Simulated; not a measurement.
# ZnO (P6_3mc): Au_Zn, q = +1

One charge state (+1) of a substitutional impurity in ZnO (P6_3mc), run in a cell of 72 host atoms with 1 Zn taken out and 1 Au put in.

Main program and level: unnamed code; plane-wave PAW DFT, r2SCAN; relaxation and single points of a defect supercell at fixed charge in a uniform background.

**1. The starting structure**

The cell holds 72 atoms: 35 Zn, 36 O and 1 Au. Its edges and angles: a = 9.705 Å, b = 9.705 Å, c = 10.424 Å, α = 90.0°, β = 90.0°, γ = 120.0°. It derives from ZnO (space group P6_3mc). Nearest the centre at fractional (0.444, 0.556, 0.500): Au38 at 0.00 Å, O11 at 1.97 Å, O43 at 1.97 Å, O35 at 1.97 Å, O40 at 1.98 Å, Zn9 at 3.21 Å, Zn41 at 3.21 Å, Zn13 at 3.21 Å. The cell carries charge +1.

The host's dielectric constants go in as inputs: (5.30, 5.30, 5.34) for the electrons alone, (10.07, 10.07, 10.93) with the ions, from a response run on this crystal (DFPT, PBEsol) at that run's own cell.

The cell's shortest repeat is 9.7 Å.

**2. Relaxing the atoms, r2SCAN**

Each atom starts 0.05 Å or so off its site in a random direction: a symmetric start keeps its symmetry, and would miss off-centre moves and Jahn–Teller distortions. Forces are taken at one point at (¼, ¼, ¼). The cell holds 1 electron fewer than the neutral one, with a uniform background that keeps it neutral on the whole.

qp1.relax/input.yaml reads:

```yaml
crystal:
  lattice:
    - [9.70468648, 0.0, 0.0]
    - [-4.85234324, 8.40450503, 0.0]
    - [0.0, 0.0, 10.424417]
  atoms:
    - { symbol: Zn, position: [0.22222222, 0.11111111, 0.25020876] }
    - { symbol: Zn, position: [0.11111111, 0.22222222, 0.00020876] }
    - { symbol: O, position: [0.22222222, 0.11111111, 0.43994624] }
    - { symbol: O, position: [0.11111111, 0.22222222, 0.18994624] }
    - { symbol: Zn, position: [0.22222222, 0.11111111, 0.75020876] }
    - { symbol: Zn, position: [0.11111111, 0.22222222, 0.50020876] }
    - { symbol: O, position: [0.22222222, 0.11111111, 0.93994624] }
    - { symbol: O, position: [0.11111111, 0.22222222, 0.68994624] }
    - { symbol: Zn, position: [0.22222222, 0.44444444, 0.25020876] }
    - { symbol: Zn, position: [0.11111111, 0.55555556, 0.00020876] }
    - { symbol: O, position: [0.22222222, 0.44444444, 0.43994624] }
    - { symbol: O, position: [0.11111111, 0.55555556, 0.18994624] }
    - { symbol: Zn, position: [0.22222222, 0.44444444, 0.75020876] }
    - { symbol: Zn, position: [0.11111111, 0.55555556, 0.50020876] }
    - { symbol: O, position: [0.22222222, 0.44444444, 0.93994624] }
    - { symbol: O, position: [0.11111111, 0.55555556, 0.68994624] }
    - { symbol: Zn, position: [0.22222222, 0.77777778, 0.25020876] }
    - { symbol: Zn, position: [0.11111111, 0.88888889, 0.00020876] }
    - { symbol: O, position: [0.22222222, 0.77777778, 0.43994624] }
    - { symbol: O, position: [0.11111111, 0.88888889, 0.18994624] }
    - { symbol: Zn, position: [0.22222222, 0.77777778, 0.75020876] }
    - { symbol: Zn, position: [0.11111111, 0.88888889, 0.50020876] }
    - { symbol: O, position: [0.22222222, 0.77777778, 0.93994624] }
    - { symbol: O, position: [0.11111111, 0.88888889, 0.68994624] }
    - { symbol: Zn, position: [0.55555556, 0.11111111, 0.25020876] }
    - { symbol: Zn, position: [0.44444444, 0.22222222, 0.00020876] }
    - { symbol: O, position: [0.55555556, 0.11111111, 0.43994624] }
    - { symbol: O, position: [0.44444444, 0.22222222, 0.18994624] }
    - { symbol: Zn, position: [0.55555556, 0.11111111, 0.75020876] }
    - { symbol: Zn, position: [0.44444444, 0.22222222, 0.50020876] }
    - { symbol: O, position: [0.55555556, 0.11111111, 0.93994624] }
    - { symbol: O, position: [0.44444444, 0.22222222, 0.68994624] }
    - { symbol: Zn, position: [0.55555556, 0.44444444, 0.25020876] }
    - { symbol: Zn, position: [0.44444444, 0.55555556, 0.00020876] }
    - { symbol: O, position: [0.55555556, 0.44444444, 0.43994624] }
    - { symbol: O, position: [0.44444444, 0.55555556, 0.18994624] }
    - { symbol: Zn, position: [0.55555556, 0.44444444, 0.75020876] }
    - { symbol: Au, position: [0.44444444, 0.55555556, 0.50020876] }
    - { symbol: O, position: [0.55555556, 0.44444444, 0.93994624] }
    - { symbol: O, position: [0.44444444, 0.55555556, 0.68994624] }
    - { symbol: Zn, position: [0.55555556, 0.77777778, 0.25020876] }
    - { symbol: Zn, position: [0.44444444, 0.88888889, 0.00020876] }
    - { symbol: O, position: [0.55555556, 0.77777778, 0.43994624] }
    - { symbol: O, position: [0.44444444, 0.88888889, 0.18994624] }
    - { symbol: Zn, position: [0.55555556, 0.77777778, 0.75020876] }
    - { symbol: Zn, position: [0.44444444, 0.88888889, 0.50020876] }
    - { symbol: O, position: [0.55555556, 0.77777778, 0.93994624] }
    - { symbol: O, position: [0.44444444, 0.88888889, 0.68994624] }
    - { symbol: Zn, position: [0.88888889, 0.11111111, 0.25020876] }
    - { symbol: Zn, position: [0.77777778, 0.22222222, 0.00020876] }
    - { symbol: O, position: [0.88888889, 0.11111111, 0.43994624] }
    - { symbol: O, position: [0.77777778, 0.22222222, 0.18994624] }
    - { symbol: Zn, position: [0.88888889, 0.11111111, 0.75020876] }
    - { symbol: Zn, position: [0.77777778, 0.22222222, 0.50020876] }
    - { symbol: O, position: [0.88888889, 0.11111111, 0.93994624] }
    - { symbol: O, position: [0.77777778, 0.22222222, 0.68994624] }
    - { symbol: Zn, position: [0.88888889, 0.44444444, 0.25020876] }
    - { symbol: Zn, position: [0.77777778, 0.55555556, 0.00020876] }
    - { symbol: O, position: [0.88888889, 0.44444444, 0.43994624] }
    - { symbol: O, position: [0.77777778, 0.55555556, 0.18994624] }
    - { symbol: Zn, position: [0.88888889, 0.44444444, 0.75020876] }
    - { symbol: Zn, position: [0.77777778, 0.55555556, 0.50020876] }
    - { symbol: O, position: [0.88888889, 0.44444444, 0.93994624] }
    - { symbol: O, position: [0.77777778, 0.55555556, 0.68994624] }
    - { symbol: Zn, position: [0.88888889, 0.77777778, 0.25020876] }
    - { symbol: Zn, position: [0.77777778, 0.88888889, 0.00020876] }
    - { symbol: O, position: [0.88888889, 0.77777778, 0.43994624] }
    - { symbol: O, position: [0.77777778, 0.88888889, 0.18994624] }
    - { symbol: Zn, position: [0.88888889, 0.77777778, 0.75020876] }
    - { symbol: Zn, position: [0.77777778, 0.88888889, 0.50020876] }
    - { symbol: O, position: [0.88888889, 0.77777778, 0.93994624] }
    - { symbol: O, position: [0.77777778, 0.88888889, 0.68994624] }
  host:
    repeats: [3, 3, 2]
    atoms:
      - { symbol: Zn, position: [0.66666667, 0.33333333, 0.50041752] }
      - { symbol: Zn, position: [0.33333333, 0.66666667, 0.00041752] }
      - { symbol: O, position: [0.66666667, 0.33333333, 0.87989248] }
      - { symbol: O, position: [0.33333333, 0.66666667, 0.37989248] }
total_charge: 1
basis:
  ecutwfc: 500
  xc_grid: 2
hamiltonian:
  xc: r2scan
  pseudopotentials: { kind: paw, paw: { folder: soft_1 } }
kpoints:
  mp_grid: { grid: [1, 1, 1], shift: [0.25, 0.25, 0.25] }
scf:
  occupations: { method: fixed }
  max_iter: 100
output:
  forces: true
  charged_corrections:
    epsilon: [5.3, 5.3, 5.34]
    static_epsilon: [10.07, 10.07, 10.93]
    defect_position: [0.444444, 0.555556, 0.500209]
relax:
  f_tol: 0.02
  max_steps: 80
  random_displacement: { amplitude: 0.05, seed: 6270 }
checkpoint:
  write: "../qp1.relax.run"
  compress: false
  write_wavefunctions: true
  write_every: 100000
```

On the command line:

```sh
dft run input.yaml --threads 4 --pin off --max-ram 15073MiB --backend cpu --events-out ev --progress --plain --runs-dir out
```

Numbers of over 12 decimals in the logs are rounded to 6 here.

The log of the run:

```text
[... repeated set-up lines and file paths are left out, and long positions are rounded to six places ...]
Engine: dft, aarch64-unknown-linux-gnu
Pseudopotentials: kind: paw
Pseudopotential: Zn, paw, valence charge 12, recommended cutoff 500 eV (meta_gga), soft_1/Zn.paw
Pseudopotential: O, paw, valence charge 6, recommended cutoff 500 eV (meta_gga), soft_1/O.paw
Pseudopotential: Au, paw, valence charge 19, recommended cutoff 500 eV (meta_gga), soft_1/Au.paw
Functional definition: r2SCAN
  parameter k0 = 0.174
  parameter k1 = 0.065
  parameter a1 = 4.9479
  exchange = r2scan_x(k0 = k0, k1 = k1, a1 = a1)
  correlation = r2scan_c
Crystal: 72 atoms, lattice volume = 850.248 Å³
Basis set: ecut = 500 eV, 21561 PW (Γ), exchange–correlation on 144×144×160 points (8 copies of the dense FFT grid, shifted against one another)
Bands: 399, of which v1, the nominal top of the filled ones, is band 327 counted from 1 (326 counted from 0)
Symmetry: 1 space group operations
k-points: 1
Non-local potential: Zn, projectors of the file, l = 0: 2, l = 1: 2, l = 2: 3, l = 3: 1
Non-local potential: O, projectors of the file, l = 0: 2, l = 1: 2, l = 2: 1
Non-local potential: Au, projectors of the file, l = 0: 3, l = 1: 2, l = 2: 2, l = 3: 1
PAW form: soft (Blöchl's): semilocal exchange-correlation on the pseudo side does not see the compensation charge
PAW frozen core: Zn, regenerated for the run's functional (the file was generated under x = pbe(κ = 0.804, μ = 0.219515), c = pbe(β = 0.066725))
PAW frozen core: O, regenerated for the run's functional (the file was generated under x = pbe(κ = 0.804, μ = 0.219515), c = pbe(β = 0.066725))
PAW frozen core: Au, regenerated for the run's functional (the file was generated under x = pbe(κ = 0.804, μ = 0.219515), c = pbe(β = 0.066725))
PAW one-centre angular grid: Zn, 590 points (default); XC on 160 Gauss nodes
PAW one-centre angular grid: O, 302 points (default); XC on 160 Gauss nodes
PAW one-centre angular grid: Au, 590 points (default); XC on 160 Gauss nodes
Initial density: superposition of atomic densities (chi_scale 0.1, normalization cell, long waves kept (reshape's long-wave potential 0.45 eV rms))
Initial wavefunctions: pseudopotential atomic-orbital guess
Functional: x = r2scan, c = r2scan; τ floored in thin density (d = 2e-4 eV/Å³)
SCF iter   1: F=—  HF=-150094.701222 eV  |F-HF|=—  |Δ(HF+E_count)|=         —  Δρ=1.68e-1  dr2=4.43e2  dr2_τ=1.07e1  ethr=3.10e-3  ⟨swp⟩=4.0  Hψ=1456  notcnv=0  defer=70
preconditioner: auto → Resta (q_TF=auto, 2.612 Å⁻¹)  ε∞=5.7  [insulator: Δε(μ)=0.035 eV  Ē_g=14.955 eV  n_scr=242 (ndim 8)  ℏωp=32.4 eV  f_vac=0.000  ε∞_Penn≈5.7]
SCF iter   2: F=—  HF=-150076.431540 eV  |F-HF|=—  |Δ(HF+E_count)|=    1.83e1  Δρ=7.59e-2  dr2=7.88e1  dr2_τ=1.86e1  ethr=3.10e-3  ⟨swp⟩=4.0  Hψ=1061  notcnv=0  defer=70
SCF iter   3: F=—  HF=-150061.371378 eV  |F-HF|=—  |Δ(HF+E_count)|=    1.51e1  Δρ=4.53e-2  dr2=2.96e1  dr2_τ=8.95e-1  ethr=3.10e-3  ⟨swp⟩=3.0  Hψ=772  notcnv=0  defer=70
SCF iter   4: F=—  HF=-150059.602255 eV  |F-HF|=—  |Δ(HF+E_count)|=    1.77e0  Δρ=3.65e-2  dr2=1.49e1  dr2_τ=1.14e0  ethr=3.10e-3  ⟨swp⟩=4.0  Hψ=777  notcnv=0  defer=70
SCF iter   5: F=—  HF=-150057.516893 eV  |F-HF|=—  |Δ(HF+E_count)|=    2.09e0  Δρ=1.76e-2  dr2=4.11e0  dr2_τ=1.13e-1  ethr=2.27e-3  ⟨swp⟩=2.0  Hψ=764  notcnv=0  defer=70
SCF iter   6: F=—  HF=-150057.429231 eV  |F-HF|=—  |Δ(HF+E_count)|=   8.77e-2  Δρ=2.63e-2  dr2=3.84e0  dr2_τ=3.13e-1  ethr=6.29e-4  ⟨swp⟩=3.0  Hψ=766  notcnv=0  defer=70
SCF iter   7: F=—  HF=-150056.950902 eV  |F-HF|=—  |Δ(HF+E_count)|=   4.78e-1  Δρ=6.66e-3  dr2=4.13e-1  dr2_τ=2.62e-2  ethr=5.86e-4  ⟨swp⟩=2.0  Hψ=760  notcnv=0  defer=70
SCF iter   8: F=—  HF=-150056.920687 eV  |F-HF|=—  |Δ(HF+E_count)|=   3.02e-2  Δρ=1.84e-2  dr2=1.45e0  dr2_τ=1.15e-1  ethr=6.31e-5  ⟨swp⟩=3.0  Hψ=661  notcnv=0  defer=70  recentre
SCF iter   9: F=—  HF=-150056.941769 eV  |F-HF|=—  |Δ(HF+E_count)|=   2.11e-2  Δρ=9.05e-3  dr2=3.41e-1  dr2_τ=3.28e-2  ethr=6.31e-5  ⟨swp⟩=3.0  Hψ=766  notcnv=0  defer=70
SCF iter  10: F=—  HF=-150056.932014 eV  |F-HF|=—  |Δ(HF+E_count)|=   9.76e-3  Δρ=8.28e-3  dr2=2.97e-1  dr2_τ=2.44e-2  ethr=5.22e-5  ⟨swp⟩=2.0  Hψ=338  notcnv=0  defer=70
SCF iter  11: F=—  HF=-150056.918124 eV  |F-HF|=—  |Δ(HF+E_count)|=   1.39e-2  Δρ=7.11e-3  dr2=2.07e-1  dr2_τ=1.40e-2  ethr=4.55e-5  ⟨swp⟩=2.0  Hψ=338  notcnv=0  defer=70
SCF iter  12: F=—  HF=-150056.919497 eV  |F-HF|=—  |Δ(HF+E_count)|=   1.37e-3  Δρ=1.31e-2  dr2=8.21e-1  dr2_τ=5.58e-2  ethr=3.16e-5  ⟨swp⟩=2.0  Hψ=663  notcnv=0  defer=70  recentre
SCF iter  13: F=—  HF=-150056.905720 eV  |F-HF|=—  |Δ(HF+E_count)|=   1.38e-2  Δρ=6.44e-3  dr2=1.97e-1  dr2_τ=9.81e-3  ethr=3.16e-5  ⟨swp⟩=2.0  Hψ=438  notcnv=0  defer=66
SCF iter  14: F=—  HF=-150056.898327 eV  |F-HF|=—  |Δ(HF+E_count)|=   7.39e-3  Δρ=3.33e-3  dr2=3.91e-2  dr2_τ=2.75e-3  ethr=3.01e-5  ⟨swp⟩=1.0  Hψ=334  notcnv=0  defer=65
SCF iter  15: F=—  HF=-150056.901880 eV  |F-HF|=—  |Δ(HF+E_count)|=   3.55e-3  Δρ=1.41e-2  dr2=7.73e-1  dr2_τ=6.02e-2  ethr=5.99e-6  ⟨swp⟩=2.0  Hψ=663  notcnv=0  defer=70  recentre
SCF iter  16: F=—  HF=-150056.896226 eV  |F-HF|=—  |Δ(HF+E_count)|=   5.65e-3  Δρ=3.49e-3  dr2=5.90e-2  dr2_τ=3.72e-3  ethr=5.99e-6  ⟨swp⟩=2.0  Hψ=336  notcnv=0  defer=65
SCF iter  17: F=—  HF=-150056.903415 eV  |F-HF|=—  |Δ(HF+E_count)|=   7.19e-3  Δρ=1.37e-2  dr2=9.10e-1  dr2_τ=5.96e-2  ethr=5.99e-6  ⟨swp⟩=2.0  Hψ=335  notcnv=0  defer=65  recentre
SCF iter  18: F=—  HF=-150056.895852 eV  |F-HF|=—  |Δ(HF+E_count)|=   7.56e-3  Δρ=3.83e-3  dr2=7.08e-2  dr2_τ=4.67e-3  ethr=5.99e-6  ⟨swp⟩=2.0  Hψ=335  notcnv=0  defer=65
SCF iter  19: F=—  HF=-150056.895285 eV  |F-HF|=—  |Δ(HF+E_count)|=   5.67e-4  Δρ=7.21e-4  dr2=2.17e-3  dr2_τ=6.06e-4  ethr=5.99e-6  ⟨swp⟩=1.0  Hψ=334  notcnv=0  defer=65
SCF iter  20: F=—  HF=-150056.896369 eV  |F-HF|=—  |Δ(HF+E_count)|=   1.08e-3  Δρ=2.11e-3  dr2=2.19e-2  dr2_τ=1.58e-3  ethr=3.32e-7  ⟨swp⟩=2.0  Hψ=335  notcnv=0  defer=65
SCF iter  21: F=—  HF=-150056.896304 eV  |F-HF|=—  |Δ(HF+E_count)|=   6.48e-5  Δρ=1.82e-3  dr2=1.58e-2  dr2_τ=5.50e-4  ethr=3.32e-7  ⟨swp⟩=1.0  Hψ=334  notcnv=0  defer=65
SCF iter  22: F=—  HF=-150056.896214 eV  |F-HF|=—  |Δ(HF+E_count)|=   9.00e-5  Δρ=9.23e-4  dr2=3.40e-3  dr2_τ=1.62e-4  ethr=3.32e-7  ⟨swp⟩=1.0  Hψ=334  notcnv=0  defer=65
SCF iter  23: F=—  HF=-150056.896159 eV  |F-HF|=—  |Δ(HF+E_count)|=   5.48e-5  Δρ=7.54e-4  dr2=1.74e-3  dr2_τ=1.99e-4  ethr=3.32e-7  ⟨swp⟩=1.0  Hψ=334  notcnv=0  defer=65
SCF iter  24: F=—  HF=-150056.896161 eV  |F-HF|=—  |Δ(HF+E_count)|=   2.05e-6  Δρ=9.23e-4  dr2=3.54e-3  dr2_τ=2.16e-4  ethr=2.66e-7  ⟨swp⟩=1.0  Hψ=334  notcnv=0  defer=65
[...]
relax step   4: F+E_penalty+E_count = -150059.48022015 eV  Δ(F+E_penalty+E_count) = -2.128e-1 eV  max|allowed force component| = 6.377e-1 eV/Å  Δτ_max = 0.1182 Å  (8 SCF iters, dr2 threshold 3.04e-5 eV, accepted)
relax step   5: F+E_penalty+E_count = -150059.63900435 eV  Δ(F+E_penalty+E_count) = -1.588e-1 eV  max|allowed force component| = 5.389e-1 eV/Å  Δτ_max = 0.1955 Å  (7 SCF iters, dr2 threshold 1.00e-4 eV, accepted)
relax step   6: F+E_penalty+E_count = -150059.73571817 eV  Δ(F+E_penalty+E_count) = -9.671e-2 eV  max|allowed force component| = 3.821e-1 eV/Å  Δτ_max = 0.1959 Å  (7 SCF iters, dr2 threshold 1.00e-4 eV, accepted)
relax step   7: F+E_penalty+E_count = -150059.79329381 eV  Δ(F+E_penalty+E_count) = -5.758e-2 eV  max|allowed force component| = 1.585e-1 eV/Å  Δτ_max = 0.0406 Å  (6 SCF iters, dr2 threshold 7.34e-5 eV, accepted)
relax step   8: F+E_penalty+E_count = -150059.79519564 eV  Δ(F+E_penalty+E_count) = -1.902e-3 eV  max|allowed force component| = 1.011e-1 eV/Å  Δτ_max = 0.0269 Å  (7 SCF iters, dr2 threshold 4.32e-6 eV, accepted)
relax step   9: F+E_penalty+E_count = -150059.79699528 eV  Δ(F+E_penalty+E_count) = -1.800e-3 eV  max|allowed force component| = 3.021e-2 eV/Å  Δτ_max = 0.0165 Å  (7 SCF iters, dr2 threshold 1.76e-6 eV, accepted)
SCF iter   1: F=—  HF=-150059.795907 eV  |F-HF|=—  |Δ(HF+E_count)|=         —  Δρ=4.63e-4  dr2=1.15e-3  dr2_τ=4.64e-3  ethr=3.93e-6  ⟨swp⟩=5.0  Hψ=902  notcnv=0  defer=70
SCF iter   2: F=—  HF=-150059.796711 eV  |F-HF|=—  |Δ(HF+E_count)|=   8.04e-4  Δρ=2.98e-4  dr2=5.26e-4  dr2_τ=6.06e-5  ethr=1.76e-7  ⟨swp⟩=2.0  Hψ=760  notcnv=0  defer=70
SCF iter   3: F=—  HF=-150059.796682 eV  |F-HF|=—  |Δ(HF+E_count)|=   2.90e-5  Δρ=1.81e-4  dr2=1.91e-4  dr2_τ=1.70e-5  ethr=8.04e-8  ⟨swp⟩=2.0  Hψ=642  notcnv=0  defer=65
SCF iter   4: F=—  HF=-150059.796666 eV  |F-HF|=—  |Δ(HF+E_count)|=   1.55e-5  Δρ=6.51e-5  dr2=2.15e-5  dr2_τ=1.33e-6  ethr=2.92e-8  ⟨swp⟩=2.0  Hψ=340  notcnv=0  defer=65
SCF iter   5: F=—  HF=-150059.797423 eV  |F-HF|=—  |Δ(HF+E_count)|=   7.56e-4  Δρ=1.69e-5  dr2=1.74e-6  dr2_τ=1.56e-7  ethr=3.28e-9  ⟨swp⟩=2.0  Hψ=656  notcnv=0  defer=65
SCF iter   6: F=—  HF=-150059.797423 eV  |F-HF|=—  |Δ(HF+E_count)|=   4.23e-7  Δρ=5.69e-6  dr2=3.09e-7  dr2_τ=1.52e-8  ethr=2.66e-10  ⟨swp⟩=2.0  Hψ=656  notcnv=0  defer=65
SCF iter   7: F=-150059.797423 eV  HF=-150059.797423 eV  |F-HF|=5.31e-8  |Δ(HF+E_count)|=   5.93e-8  Δρ=2.69e-6  dr2=7.50e-8  dr2_τ=6.87e-9  ethr=1.53e-11  ⟨swp⟩=4.0  Hψ=1344  notcnv=0
SCF 10 converged in 7 iterations: F = -150059.797423 eV  dr2 = 7.50e-8
relax step  10: F+E_penalty+E_count = -150059.79742329 eV  Δ(F+E_penalty+E_count) = -4.280e-4 eV  max|allowed force component| = 7.744e-3 eV/Å  Δτ_max = 0.0059 Å  (7 SCF iters, accepted)
NSCF: frozen V_eff on 1 k-points
the band table was solved once a step of the walk had ended and its energy, with any forces and stress, was formed, with the checks that follow a solve (1530 applications of the Hamiltonian). They found nothing against the state; [...]
iter 1 solved again at ethr=1.14e-11 eV; its pass at ethr=3.10e-3 eV (dr2=7.46e-8 eV) is discarded
SCF iter   1: F=—  HF=-150059.797423 eV  |F-HF|=—  |Δ(HF+E_count)|=         —  Δρ=2.69e-6  dr2=7.49e-8  dr2_τ=6.86e-9  ethr=1.14e-11  ⟨swp⟩=1.0  Hψ=1107  notcnv=0
SCF iter   2: F=-150059.797423 eV  HF=-150059.797423 eV  |F-HF|=6.46e-9  |Δ(HF+E_count)|=   8.56e-9  Δρ=1.18e-6  dr2=1.94e-8  dr2_τ=1.41e-9  ethr=1.14e-11  ⟨swp⟩=3.0  Hψ=1057  notcnv=0
SCF 11 converged in 2 iterations: F = -150059.797423 eV  dr2 = 1.94e-8
NSCF: frozen V_eff on 1 k-points
the band table was solved once a step of the walk had ended and its energy, with any forces and stress, was formed, with the checks that follow a solve (1128 applications of the Hamiltonian). They found nothing against the state; [...]
SCF converged after 2 iterations
Free energy (F): -150059.797423 eV
Harris-Foulkes:  -150059.797423 eV  (|F-HF|=6.46e-9)
Internal energy: -150059.797423 eV  (E = F + TS)
E sigma→0 (E₀):  -150059.797423 eV
Fermi energy:    6.941990 eV
--- Per-component energies (eV) ---
  E_band       = 492.809006
  E_kinetic    = 11755.245476
  E_local      = -80262.792560  (includes V_loc(G=0)·N_el)
  E_nonlocal   = 31070.334284
  E_hartree    = 30360.397854
  E_xc         = -5171.121216
  E_vxc        = -5711.566992  (∫ρ·V_xc dr)
  E_paw        = -82831.887734  (= ΣΔE_a)
  E_vpaw       = -17418.904507  (= ΣTr[D̂ρ^β])
  E_aug_tail   = 0.011884  (compensation charges beyond the density's cutoff)
  E_vtau       = 339.687621  (kinetic-family band-sum trace: ∫τ·v_τ [+ j·A + Jᵃ·Aᵃ] dr)
  E_ewald      = -54972.267493
  E_core_change = -7.717919  (= ΣΔE_core)
  E_smearing   = -0.000000  (= −TS)
  E_closure    = -0.000000  (closes the sum)
  E_deformation_potential = 14.356952  (in the stress; not in F)
  Σ components = -150059.797423   (vs F -150059.797423, Δ=0.00e0)
--- Forces (eV/Å), atoms counted from 1 ---
  atom   1  Zn     0.00071209     0.00064416     0.00350896
  atom   2  Zn     0.00064215    -0.00067000    -0.00234872
  [... 6 atoms left out ...]
  atom   9  Zn     0.00157681     0.00159324     0.00070616
  [... 1 atom left out ...]
  atom  11  O      0.00215815     0.00347015    -0.00207063
  [... 1 atom left out ...]
  atom  13  Zn    -0.00175462    -0.00266053    -0.00013473
  [... 19 atoms left out ...]
  atom  33  Zn    -0.00142864     0.00013935     0.00791243
  [... 1 atom left out ...]
  atom  35  O      0.00479151    -0.00253881    -0.00015912
  [... 2 atoms left out ...]
  atom  38  Au     0.00022749    -0.00154031     0.00077161
  [... 1 atom left out ...]
  atom  40  O     -0.00426375     0.00478458    -0.00165130
  atom  41  Zn    -0.00073126    -0.00170915     0.00190390
  [... 1 atom left out ...]
  atom  43  O     -0.00304189    -0.00420464    -0.00072662
  [... 1 atom left out ...]
  atom  45  Zn     0.00100174     0.00288628     0.00000872
  [... 27 atoms left out ...]
  max |Σ_I F_I| component: 1.20e-2 eV/Å
--- Charged-cell corrections in eV (Makov–Payne, q = +1.000 e, ε = [10.070, 10.070, 10.930]) ---
  F (periodic)     = -150059.797423  (uncorrected; the corrections below are reported, never added to it)
  E_corr1          = +0.209311  (monopole, q²α_M/2ε̄L, of the cell on which ε is isotropic)
  F Makov-Payne    = -150059.588112  (F + E_corr1; no measured alignment; for a localised charge, not one spread in a band: unchecked)
  no potential alignment in this run, which stands beside a crystal: run the host's input off dft write-host-input, and read the two finished runs by dft place-levels (neither reads a slab, a wire or a sheet, whose cell leaves a vacuum)
--- Band table (eV) ---
  k-point 0: bands = ["-100.2544", "-51.4399", "-50.8529", "-50.7772", [... 391 left out ...] "17.7607", "18.0103", "18.0629", "18.0738"]
--- Relaxed structure (10 steps of the walk, 10 accepted, 0 SCFs on fresh bases) ---
  F+E_penalty+E_count = -150059.79742329 eV   max|allowed force component| = 7.744e-3 eV/Å
  atoms:
    - { symbol: Zn, position: [0.224365, 0.107952, 0.249258] }
    - { symbol: Zn, position: [0.111524, 0.219558, -0.001725] }
    [... 6 atoms left out ...]
    - { symbol: Zn, position: [0.215458, 0.435727, 0.244802] }
    [... 1 atom left out ...]
    - { symbol: O, position: [0.190782, 0.411957, 0.440980] }
    [... 1 atom left out ...]
    - { symbol: Zn, position: [0.219600, 0.441813, 0.751432] }
    [... 19 atoms left out ...]
    - { symbol: Zn, position: [0.556554, 0.444431, 0.247512] }
    [... 1 atom left out ...]
    - { symbol: O, position: [0.552202, 0.448755, 0.435070] }
    [... 2 atoms left out ...]
    - { symbol: Au, position: [0.412552, 0.589320, 0.469300] }
    [... 1 atom left out ...]
    - { symbol: O, position: [0.439769, 0.561603, 0.685823] }
    - { symbol: Zn, position: [0.565166, 0.785297, 0.244823] }
    [... 1 atom left out ...]
    - { symbol: O, position: [0.589991, 0.810957, 0.440666] }
    [... 1 atom left out ...]
    - { symbol: Zn, position: [0.559436, 0.781564, 0.751384] }
    [... 27 atoms left out ...]
```

The job ended after 6.8 min (4 threads of Arm Neoverse V1, shared host; peak memory 2.9 GiB).

[end of part 1 of 2]

[Logs are printed without paths, hosts, clocks, repeated set-up lines and the standing remarks that a program may print on its own settings, such as how far it seeks lower states.]

[Hosts, paths, dates, database ids (printed as entryN), source tags and the programs' standing remarks are cut or masked in the printed files.]

[A defect's name tells the site on which it was built; relaxed atoms can leave that site.]

[For some hosts the program warned that the k-mesh of the response run may be too coarse for force constants and the static dielectric constant; such warnings are not shown here.]
